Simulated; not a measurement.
# TiRh3: the spin part of the Knight shift

Wanted: spin susceptibility and spin part of the Knight shift of TiRh3, from the response to a Zeeman field.

Calculated with an electronic-structure code; DFT, PBE, plane-wave PAW, default files (PAW set soft_2), collinear spin, scalar-relativistic.

## (1) Starting point

Symmetry: Pm-3m, No. 221, cubic system. The conventional cell has a = 3.822 Å, b = 3.822 Å, c = 3.822 Å, α = 90.00°, β = 90.00°, γ = 90.00°. Rh has 8 Rh at 2.70 Å and 4 Ti at 2.70 Å nearest. Nearest to Ti lie 12 Rh at 2.70 Å. Farther neighbours are not listed.

The cell is an entry of the Crystallography Open Database; it need not be the form that is stable at ambient conditions.

## (2) The crystal in a Zeeman field

A field acting on the spins alone polarises the electrons at the Fermi level, and through exchange the cores. The spin density that this leaves at a nucleus gives the contact field (2μ₀/3) μB ρ_s, and its ratio to B is the isotropic contact shift K; the spin-dipolar anisotropy is not included. The field, 300 T, is far above laboratory fields so that the moment stands clear of numerical noise; it splits the spins by 35 meV, against a smearing of 70 meV. The net moment comes from states near the Fermi level, so the mesh must be dense.

input.yaml reads:

```yaml
crystal:
  lattice:
    - [3.822, 0.0, 0.0]
    - [0.0, 3.822, 0.0]
    - [0.0, 0.0, 3.822]
  atoms:
    - { symbol: Rh, position: [0.5, 0.5, 0.0] }
    - { symbol: Rh, position: [0.5, 0.0, 0.5] }
    - { symbol: Rh, position: [0.0, 0.5, 0.5] }
    - { symbol: Ti, position: [0.0, 0.0, 0.0] }
kpoints:
  mp_grid: { grid: [11, 11, 11] }
scf:
  lower_state_search: "off"
  occupations: { method: fermi_dirac, width: 0.07 }
  convergence: { dr2_threshold: 1.0e-10 }
hamiltonian:
  xc: pbe
output:
  efg: { contact_densities: true, quadrupole_moments_barn: { Ti: 0.302 } }
  forces: false
  dos: { de: 0.02 }
  write_density: true
  write_potential: true
  elf: true
  volumetric_format: npy
magnetization:
  spin_polarized: true
  magnetic_field: 300
```

On the command line:

```console
> dft run input.yaml --threads 4 --pin off --max-ram 8192MiB --backend cpu --events-out ev --progress --plain --runs-dir out
```

Numbers of over 12 decimals in the logs are rounded to 6 here.

Output:

```text
[a pick of lines, long numbers rounded; other set-up, energy and force rows are left out]
Functional definition: PBE
Basis set: ecut = 420 eV, 1045 PW (Γ)
Symmetry: 48 space group operations
k-points: 56 of 1331
SCF iter   1: F=—  HF=-21720.854175 eV  |F-HF|=—  |Δ(HF+E_count)|=         —  Δρ=1.99e-1 (↑1.98e-1 ↓1.99e-1)  dr2=1.58e2  dr2_m=1.09e-3  M=0.093 μB ∫|m|=0.093 μB  β_m=1.00  ethr=3.10e-3  ⟨swp⟩=5.2  Hψ=14720  notcnv=0  defer=6
preconditioner: auto → Kerker (q_TF=auto, 2.784 Å⁻¹)  [metal: Δε(μ)=0.005 eV  Ē_g=5.958 eV  σ=0.070 eV  W_gap=0.02  n_scr=18 (ndim 8)  ℏωp=27.7 eV  f_vac=0.000  D(μ)=5.33/eV (n_scr^D=80)]
SCF iter   2: F=—  HF=-21713.002140 eV  |F-HF|=—  |Δ(HF+E_count)|=    7.85e0  Δρ=6.73e-2 (↑6.73e-2 ↓6.68e-2)  dr2=1.07e1  dr2_m=1.66e-4  M=0.069 μB ∫|m|=0.069 μB  β_m=0.30  ethr=3.10e-3  ⟨swp⟩=4.0  Hψ=10824  notcnv=0  defer=55
SCF iter   3: F=—  HF=-21711.561300 eV  |F-HF|=—  |Δ(HF+E_count)|=    1.44e0  Δρ=4.12e-2 (↑4.12e-2 ↓4.09e-2)  dr2=3.46e0  dr2_m=3.23e-5  M=0.079 μB ∫|m|=0.079 μB  β_m=0.30  ethr=3.10e-3  ⟨swp⟩=2.4  Hψ=8654  notcnv=0  defer=176
SCF iter   4: F=—  HF=-21714.952687 eV  |F-HF|=—  |Δ(HF+E_count)|=    3.39e0  Δρ=1.56e-1 (↑1.56e-1 ↓1.54e-1)  dr2=8.35e1  dr2_m=1.16e-3  M=0.140 μB ∫|m|=0.140 μB  β_m=1.00  ethr=3.10e-3  ⟨swp⟩=3.9  Hψ=11370  notcnv=0  defer=170
SCF iter   5: F=—  HF=-21711.079512 eV  |F-HF|=—  |Δ(HF+E_count)|=    3.87e0  Δρ=2.56e-2 (↑2.56e-2 ↓2.47e-2)  dr2=2.01e0  dr2_m=5.75e-4  M=0.092 μB ∫|m|=0.092 μB  β_m=0.30  ethr=3.10e-3  ⟨swp⟩=3.4  Hψ=10554  notcnv=0  defer=21
SCF iter   6: F=—  HF=-21710.937340 eV  |F-HF|=—  |Δ(HF+E_count)|=   1.42e-1  Δρ=1.71e-2 (↑1.64e-2 ↓1.71e-2)  dr2=1.00e0  dr2_m=2.41e-4  M=0.090 μB ∫|m|=0.090 μB  β_m=0.30  ethr=3.10e-3  ⟨swp⟩=2.5  Hψ=7164  notcnv=0  defer=84
SCF iter   7: F=—  HF=-21705.344466 eV  |F-HF|=—  |Δ(HF+E_count)|=    5.59e0  Δρ=1.13e-1 (↑1.13e-1 ↓9.64e-2)  dr2=6.14e0  dr2_m=4.66e0  M=6.286 μB ∫|m|=6.286 μB  ethr=1.59e-3  ⟨swp⟩=2.2  Hψ=5509  notcnv=0  defer=88
SCF iter   8: F=—  HF=-21709.659185 eV  |F-HF|=—  |Δ(HF+E_count)|=         —  Δρ=6.95e-2 (↑6.63e-2 ↓6.95e-2)  dr2=2.62e-2  dr2_m=2.33e0  M=1.812 μB ∫|m|=1.814 μB  β_m=0.30  ethr=1.59e-3  ⟨swp⟩=2.0  Hψ=5742  notcnv=0  defer=120
SCF iter   9: F=—  HF=-21710.117407 eV  |F-HF|=—  |Δ(HF+E_count)|=   4.58e-1  Δρ=5.40e-2 (↑5.29e-2 ↓5.40e-2)  dr2=6.10e-3  dr2_m=1.46e0  M=1.434 μB ∫|m|=1.435 μB  β_m=0.30  ethr=4.15e-5  ⟨swp⟩=2.3  Hψ=7397  notcnv=0  defer=95
SCF iter  10: F=—  HF=-21710.401982 eV  |F-HF|=—  |Δ(HF+E_count)|=   2.85e-1  Δρ=4.24e-2 (↑4.24e-2 ↓4.22e-2)  dr2=4.47e-4  dr2_m=9.15e-1  M=1.132 μB ∫|m|=1.134 μB  β_m=0.30  ethr=9.68e-6  ⟨swp⟩=2.0  Hψ=8201  notcnv=0  defer=95
[...]
SCF iter  20: F=—  HF=-21710.859044 eV  |F-HF|=—  |Δ(HF+E_count)|=   1.84e-8  Δρ=2.76e-6 (↑1.76e-6 ↓2.76e-6)  dr2=2.72e-9  dr2_m=1.24e-9  M=0.090 μB ∫|m|=0.090 μB  β_m=0.95  ethr=1.08e-11  ⟨swp⟩=2.0  Hψ=7701  notcnv=0  defer=94
SCF iter  21: F=-21710.859044 eV  HF=-21710.859044 eV  |F-HF|=1.82e-11  |Δ(HF+E_count)|=  7.13e-10  Δρ=5.01e-7 (↑4.04e-7 ↓5.01e-7)  dr2=6.28e-11  dr2_m=8.69e-11  M=0.090 μB ∫|m|=0.090 μB  β_m=0.98  ethr=1.00e-12  ⟨swp⟩=4.3  Hψ=14874  notcnv=0
SCF iter  22: F=—  HF=-21710.858801 eV  |F-HF|=—  |Δ(HF+E_count)|=         —  Δρ=9.14e-4 (↑9.14e-4 ↓9.14e-4)  dr2=3.92e-8  dr2_m=4.28e-4  M=0.062 μB ∫|m|=0.062 μB  β_m=0.98  ethr=1.00e-12  ⟨swp⟩=7.0  Hψ=23884  notcnv=0
SCF iter  23: F=—  HF=-21710.859014 eV  |F-HF|=—  |Δ(HF+E_count)|=   2.13e-4  Δρ=3.25e-4 (↑3.25e-4 ↓3.22e-4)  dr2=1.31e-7  dr2_m=5.36e-5  M=0.080 μB ∫|m|=0.080 μB  β_m=0.99  ethr=1.00e-12  ⟨swp⟩=4.0  Hψ=14423  notcnv=0
SCF iter  24: F=—  HF=-21710.859044 eV  |F-HF|=—  |Δ(HF+E_count)|=   3.00e-5  Δρ=5.29e-5 (↑2.03e-5 ↓5.29e-5)  dr2=2.52e-6  dr2_m=4.61e-7  M=0.090 μB ∫|m|=0.090 μB  β_m=0.99  ethr=1.00e-12  ⟨swp⟩=4.0  Hψ=13421  notcnv=0
SCF iter  25: F=—  HF=-21710.859044 eV  |F-HF|=—  |Δ(HF+E_count)|=   5.25e-7  Δρ=5.23e-5 (↑5.23e-5 ↓2.79e-5)  dr2=5.63e-6  dr2_m=1.05e-7  M=0.090 μB ∫|m|=0.090 μB  β_m=0.81  ethr=1.00e-12  ⟨swp⟩=3.8  Hψ=12621  notcnv=0
SCF iter  26: F=—  HF=-21710.859044 eV  |F-HF|=—  |Δ(HF+E_count)|=   4.06e-7  Δρ=7.11e-6 (↑7.11e-6 ↓5.37e-6)  dr2=4.16e-9  dr2_m=1.95e-8  M=0.090 μB ∫|m|=0.090 μB  β_m=0.90  ethr=1.00e-12  ⟨swp⟩=3.6  Hψ=11640  notcnv=0
SCF iter  27: F=—  HF=-21710.859044 eV  |F-HF|=—  |Δ(HF+E_count)|=   2.03e-8  Δρ=1.37e-6 (↑1.37e-6 ↓9.14e-7)  dr2=3.80e-10  dr2_m=6.09e-10  M=0.090 μB ∫|m|=0.090 μB  β_m=0.95  ethr=1.00e-12  ⟨swp⟩=3.0  Hψ=9355  notcnv=0
SCF iter  28: F=-21710.859044 eV  HF=-21710.859044 eV  |F-HF|=8.00e-11  |Δ(HF+E_count)|=  5.35e-10  Δρ=2.96e-7 (↑2.37e-7 ↓2.96e-7)  dr2=8.86e-11  dr2_m=1.97e-11  M=0.090 μB ∫|m|=0.090 μB  β_m=0.96  ethr=1.00e-12  ⟨swp⟩=2.5  Hψ=14030  notcnv=0
SCF iter  29: F=-21710.859044 eV  HF=-21710.859044 eV  |F-HF|=0.00e0  |Δ(HF+E_count)|=    0.00e0  Δρ=7.30e-8 (↑7.30e-8 ↓4.58e-8)  dr2=2.00e-12  dr2_m=1.28e-12  M=0.090 μB ∫|m|=0.090 μB  ethr=1.00e-12  ⟨swp⟩=1.0  Hψ=9513  notcnv=0
SCF converged after 29 iterations
Magnetization: 0.0900 μB (31.5450 up, 31.4550 down)
Absolute magnetization: 0.0900 μB (∫|ρ↑−ρ↓|, with the PAW one-centre terms)
Per-site moments (μB) at R_I (Å): [(0.021417, 1.114807), (0.021417, 1.114807), (0.021417, 1.114807), (0.012606, 1.114807)]
Free energy (F): -21710.859044 eV
Fermi energy:    20.559461 eV
--- PAW observables at the nuclei: V_zz in 10²¹ V/m², potentials from the cell's mean, atoms counted from 1 ---
  atom   1  Rh V_zz =    -3.174966   η = 0.0000   by run symmetry: allowed
            electrostatic potential = -7027.854553 V   contact ρ = 789897.538381 e/Å³   contact ρ_s (e/Å³): all electrons +0.006942, valence +0.043998
  atom   2  Rh V_zz =    -3.174966   η = 0.0000   by run symmetry: allowed
            electrostatic potential = -7027.854553 V   contact ρ = 789897.538381 e/Å³   contact ρ_s (e/Å³): all electrons +0.006942, valence +0.043998
  atom   3  Rh V_zz =    -3.174966   η = 0.0000   by run symmetry: allowed
            electrostatic potential = -7027.854553 V   contact ρ = 789897.538381 e/Å³   contact ρ_s (e/Å³): all electrons +0.006942, valence +0.043998
  atom   4  Ti V_zz =    -0.000000   η = 0.0000   by run symmetry: forbidden   C_q = -0.0000 MHz
            electrostatic potential = -2539.559298 V   contact ρ = 56791.311589 e/Å³   contact ρ_s (e/Å³): all electrons +0.078772, valence +0.099734
--- Band table (eV; the first three rows and the last of 112) ---
  k-point 0 ↑: bands = ["-57.8918", "-57.7851", "-57.7851", "-36.4049", "-25.9753", "-25.9753", "-25.9753", "-25.6869", "-25.6869", "-25.6869", "-25.5020", "-25.5020", "-25.5020", "-12.6467", "-12.6467", "-12.6467", "13.1875", "14.7634", "15.1609", "15.1609", "15.4343", "15.4343", "15.4343", "18.4493", "18.4493", "18.4493", "20.3001", "20.3001", "21.3429", "21.8282", "21.8282", "21.8282", "23.1821", "23.1821", "23.8241", "23.8241", "23.8241", "24.1547", "24.1547", "24.1547", "32.6961"]
  k-point 1 ↑: bands = ["-57.8899", "-57.7871", "-57.7851", "-36.4050", "-25.9698", "-25.9698", "-25.9663", "-25.6886", "-25.6886", "-25.6876", "-25.5119", "-25.5060", "-25.5060", "-12.6499", "-12.6474", "-12.6474", "13.2973", "14.8342", "15.2128", "15.2465", "15.4763", "15.5032", "15.5032", "18.3818", "18.4876", "18.4876", "20.2140", "20.3152", "21.2559", "21.4596", "21.4596", "21.8285", "23.0265", "23.1243", "23.3157", "23.3157", "23.8116", "23.8206", "24.9744", "24.9744", "32.6402"]
  k-point 2 ↑: bands = ["-57.8843", "-57.7926", "-57.7851", "-36.4052", "-25.9541", "-25.9541", "-25.9396", "-25.6939", "-25.6939", "-25.6892", "-25.5406", "-25.5168", "-25.5168", "-12.6584", "-12.6494", "-12.6494", "13.6171", "15.0360", "15.3570", "15.4937", "15.5989", "15.7082", "15.7082", "18.1917", "18.5908", "18.5908", "19.9695", "20.3527", "20.6663", "20.6663", "21.0003", "21.8292", "22.3681", "22.8268", "22.8268", "22.9743", "23.2287", "23.8116", "26.1292", "26.1292", "32.4729"]
  k-point 55 ↓: bands = ["-57.7710", "-57.7688", "-57.7688", "-36.3565", "-26.0573", "-25.8861", "-25.8856", "-25.8856", "-25.4809", "-25.4809", "-25.4785", "-25.4645", "-25.4645", "-12.6145", "-12.6132", "-12.6132", "15.2377", "15.3079", "15.3591", "15.3591", "17.7264", "17.7264", "17.8060", "18.3964", "18.5175", "18.5175", "19.0019", "19.0019", "20.8416", "20.8416", "21.2170", "21.4555", "21.4873", "22.0999", "22.0999", "23.0760", "23.0760", "23.4390", "23.4990", "23.4990", "29.5191"]
```

Elapsed: 11 s, on 4 threads of Arm Neoverse V2, shared host; peak memory 0.54 GiB; 40 s of CPU time.

The moment is 0.0900 μB a cell, a spin susceptibility of 41.9 × 10⁻⁶ emu per mole of atoms. With 7.769 T for 1 e/Å³:

```tsv
site	nucleus	contact shift (ppm)	from valence states	rest (mostly cores)
Rh	103Rh	180	1140	-960
Ti	47Ti	2040	2580	-543
```

The split depends on the files: semicore shells that they treat as valence count in the first part.

Spin density in the ac plane at fractional y = 0.000, with atoms of Rh and Ti within 0.2 Å of it.

Ten even steps from '0' (0.02 × 1e-2 e/Å³) to '9' (1.42 × 1e-2 e/Å³), each cell a mean:
```
54100000000024
22100000000012
00000000000000
00000012100000
00000146310000
00001358431000
00003889862000
00002458541000
00000148310000
00000023100000
00000000000000
11000000000011
43100000000024
74100000000025
```
Columns run along a (3.8 Å), rows up along c (3.8 Å). Atoms in or near the plane, at fractional coordinates: Rh at (0.50, 0.50), Ti at (0.00, 0.00).

## (3) Is the response linear?

The shift is a ratio that holds only while the moment grows in step with the field, so the field is doubled.

input.yaml: that of step 2 with these lines changed.

```diff
@@ -21,9 +21,4 @@
   forces: false
-  dos: { de: 0.02 }
-  write_density: true
-  write_potential: true
-  elf: true
-  volumetric_format: npy
 magnetization:
   spin_polarized: true
-  magnetic_field: 300
+  magnetic_field: 600
```

Output:

```text
[a pick of lines, long numbers rounded; other set-up, energy and force rows are left out]
[...]
Basis set: ecut = 420 eV, 1045 PW (Γ)
[... 1 set-up line as in the run before ...]
k-points: 56 of 1331
[...]
SCF converged after 21 iterations
Magnetization: 0.1789 μB (31.5894 up, 31.4106 down)
Absolute magnetization: 0.1789 μB (∫|ρ↑−ρ↓|, with the PAW one-centre terms)
Per-site moments (μB) at R_I (Å): [(0.042522, 1.114807), (0.042522, 1.114807), (0.042522, 1.114807), (0.025102, 1.114807)]
Free energy (F): -21710.861381 eV
Fermi energy:    20.561379 eV
[...]
atom   1  Rh V_zz =    -3.182317   η = 0.0000   by run symmetry: allowed
[...]
atom   2  Rh V_zz =    -3.182317   η = 0.0000   by run symmetry: allowed
[...]
atom   3  Rh V_zz =    -3.182317   η = 0.0000   by run symmetry: allowed
[...]
atom   4  Ti V_zz =    +0.000000   η = 0.0000   by run symmetry: forbidden   C_q = +0.0000 MHz
[...]
```

It took 6.7 s on 4 threads; peak memory 0.52 GiB; 25 s of CPU time.

The moment goes from 0.0900 to 0.179 μB, a factor of 1.99, and the shift of Rh from 180 to 178 ppm. The response is linear on all sites, to 3 % of the larger of shift and valence part or 3 ppm; the largest move is -9 ppm, on Ti.

## (4) How settled the numbers are

Each row names what differs in the settings from the first run, the PAW files staying the same unless named (PBE, default files (PAW set soft_2), mesh 11×11×11, fermi dirac smearing of 0.07 eV, cutoff 420 eV, 300 T). Shifts in ppm; times on 4 threads of Arm Neoverse V2, shared host.

```tsv
run	time	χ_s (10⁻⁶ emu/mol)	Rh	Ti
first run	11 s	41.9	180	2040
JTH files, cutoff 2100 eV	54 s	41.8	229	1980
mesh 8×8×8	5 s	39.9	399	1880
fermi dirac 0.05 eV	7.1 s	43.2	150	2000
```

## (5) What came out

- 103Rh contact shift: 180 ppm
- 47Ti contact shift: 2040 ppm
- spin susceptibility: 41.9 × 10⁻⁶ emu per mole of atoms

What this shows: The spin part of the Knight shift is 180 ppm on Rh and 2040 ppm on Ti in the first run. For its size, with shifts under 60 ppm counted as 60, Rh moves most with the settings. No row of the table has a finer mesh on this cell, so the value may still hold a sampling error; the coarser mesh 8×8×8 differs by +122 % on Rh. Narrowing the smearing to 0.05 eV on the same mesh changes the shift of Rh by -17 %; a narrower smearing also needs a finer mesh, so this mixes a real change with noise. Other files change the shift of Rh by +28 % (JTH files, with their own cutoff). Over the rows of this table on the first cell the shift spans 150 to 399 ppm on Rh and 1880 to 2040 ppm on Ti. On Rh the cores give a negative part that offsets part of the valence part, as is usual where d states carry the induced moment. 1 further run of this session (failed, refused or on trial settings) is not shown. The orbital shift is left out; on d- and f-block metals such as Rh and Ti it can be large.

[Logs are printed without paths, hosts, clocks, repeated set-up lines and the standing remarks that a program may print on its own settings, such as how far it seeks lower states.]

[Hosts, paths, dates, database ids (printed as entryN), source tags and the programs' standing remarks are cut or masked in the printed files.]
